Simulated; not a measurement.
System: SnS2 (layers cut from the bulk crystal).

The cell holds 3 atoms: 2 S and 1 Sn. Its edges and angles: a = 3.667 Å, b = 3.667 Å, c = 29.100 Å, α = 90.0°, β = 90.0°, γ = 120.0°. It derives from SnS2. Vacuum lies along c.

```xyz
3
Lattice="3.6674 0.0000 0.0000 -1.8337 3.1761 0.0000 0.0000 0.0000 29.1000" Properties=species:S:1:pos:R:3
S     0.0000    0.0000   13.0672
Sn    0.0000    2.1174   14.5500
S     1.8337    1.0587   16.0328
```

The structure was relaxed with PBE-D3(BJ). At the settings of the band run the largest force is still 0.07 eV/Å. The runs that relaxed it are not among those shown.

Gaps computed with an electronic-structure code without a self-energy: PBE 1.57 eV and HSE06 2.39 eV.

Question: Estimate the G0W0@PBE gap with 6×6×1 mesh, 403 empty bands, screening to 65 eV, PAW set soft_1 files.

About 2.85 eV: on its mesh the run moves the gap from 1.58 eV by +1.28 eV. Among the scalar-relativistic levels given, HSE06 is nearest (−0.46 eV). Bands and cutoff are finite, so the gap is not at the basis limit. The miss can reach some tenths of an eV and take either sign; the mesh is an error of its own. The mesh in the plane is coarse for a sheet; gap and any exciton binding can still move on denser ones. The many-body steps are scalar-relativistic: spin-orbit coupling is not in them.

Wall times of the underlying runs (SnS2, 3 atoms, k-mesh 6×6×1, cutoff 420 eV), all on 4 threads of Arm Neoverse V1, shared host:

| run | level | empty bands | screening cutoff | frequencies | wall time |
| --- | --- | --- | --- | --- | --- |
| SCF and bands | PBE | – | – | – | 2.6 s |
| G0W0 | PBE | 403 | 65 eV | contour deformation | 1.7 min |
| SCF and bands | HSE06 | – | – | – | 50 s |

[Paths, hosts, dates, memory and timing lines, banners, echoed tables and standing remarks are left out of the program output.]

[Logs are printed without paths, hosts, clocks, repeated set-up lines and the standing remarks that a program may print on its own settings, such as how far it seeks lower states.]

[Runs of the session that timed out or met a known fault of the program may be left out.]

[Cells called generated may have been cut or substituted from an entry of the Crystallography Open Database or the Materials Project.]

[Hosts, paths, dates, database ids (printed as entryN), source tags and the programs' standing remarks are cut or masked in the printed files.]
